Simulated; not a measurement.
# NbC (Niobocarbide, Fm-3m): mode 4 T1u against volume, fitted and tested on a withheld row

System: NbC (Niobocarbide, Fm-3m), 1 C and 1 Nb in the cell. From the study “Phonons of NbC (Niobocarbide, Fm-3m) against volume”.

Method: DFT PBEsol, scalar-relativistic, plane waves, PAW; PAW set soft_1. Settings shared by all rows: cutoff 420 eV, 16×16×16 k-mesh. These are harmonic frequencies at zero temperature: anharmonic shifts, linewidths and thermal expansion are left out. The runs are without spin polarisation, although the cell has an odd electron count. The PAW files were made for PBE; the program adapts parts of them to the functional of the run, but their partial waves stay those of PBE, an approximation that was not tested in this session. Only the zone centre was solved, so an instability at another wavevector cannot show here.

Each mode is tracked from rest by its pattern, and modes that stay within 0.3 cm⁻¹ of each other stand once; shape and atoms are relaxed in each cell where symmetry leaves them free; all runs use 16×16×16 k points and Methfessel-Paxton smearing of 0.2 eV.

Computed values, one withheld:

| volume (Å³/atom) | mode 4 T1u (cm⁻¹) |
| --- | --- |
| 9.912 | 657.4 |
| 10.132 | 634.0 |
| 10.353 | ? |
| 10.573 | 588.7 |
| 10.793 | 566.7 |
| 10.903 | 555.9 |
| 11.013 | 545.1 |
| 11.234 | 524.0 |
| 11.454 | 503.2 |
| 11.674 | 482.7 |

Q: Choose a law, fit it, and give the withheld mode 4 T1u (volume = 10.353 Å³/atom).

**Law.** A mode obeys ln ω = const − γ ln V where its Grüneisen parameter γ is constant; over this range γ drifts, so a cubic in u = ln(V/10.903) is fitted. In symbols, ln ω = c0 + c1 u + c2 u² + c3 u³, with mode 4 T1u in cm⁻¹.

**Fit.** Least squares on 9 rows gives c0 = 6.3206, c1 = -1.9184, c2 = -1.9507 and c3 = -3.0272.

| volume (Å³/atom) | ln ω | computed | fit | computed − fit |
| --- | --- | --- | --- | --- |
| 9.912 | 6.4883 | 657.4 | 657.41 | -0.01 |
| 10.132 | 6.4520 | 634.0 | 633.97 | 0.03 |
| 10.573 | 6.3779 | 588.7 | 588.63 | 0.07 |
| 10.793 | 6.3398 | 566.7 | 566.71 | -0.01 |
| 10.903 | 6.3206 | 555.9 | 555.91 | -0.01 |
| 11.013 | 6.3010 | 545.1 | 545.19 | -0.09 |
| 11.234 | 6.2615 | 524.0 | 523.95 | 0.05 |
| 11.454 | 6.2210 | 503.2 | 503.16 | 0.04 |
| 11.674 | 6.1794 | 482.7 | 482.73 | -0.03 |

At u = 0 the slope gives γ = −c1 = 1.92, and γ changes by −2 c2 = 3.9 per unit of ln V.

**Prediction.** At volume = 10.353 Å³/atom, the fit gives ln ω = 6.4151, so the law predicts 611.00 cm⁻¹. The computed value is 611.1 cm⁻¹, 0.10 above the prediction (under 0.1 % of it). The row lies between fitted rows, so this is an interpolation.

Wall times in the study that this comes from, which may hold more runs than are used here (PBEsol, NbC, 2 atoms, k-mesh 16×16×16, cutoff 420 eV), all on 4 threads of AMD EPYC 7B13 (Zen 3), shared host:

| run | runs | wall time |
| --- | --- | --- |
| cell relaxation | 2 | 2.4 to 4.3 s each |
| DFPT phonons | 10 | 7.4 to 8 s each |
| SCF | 9 | 0.94 to 1 s each |

[Hosts, paths, dates, database ids (printed as entryN), source tags and the programs' standing remarks are cut or masked in the printed files.]
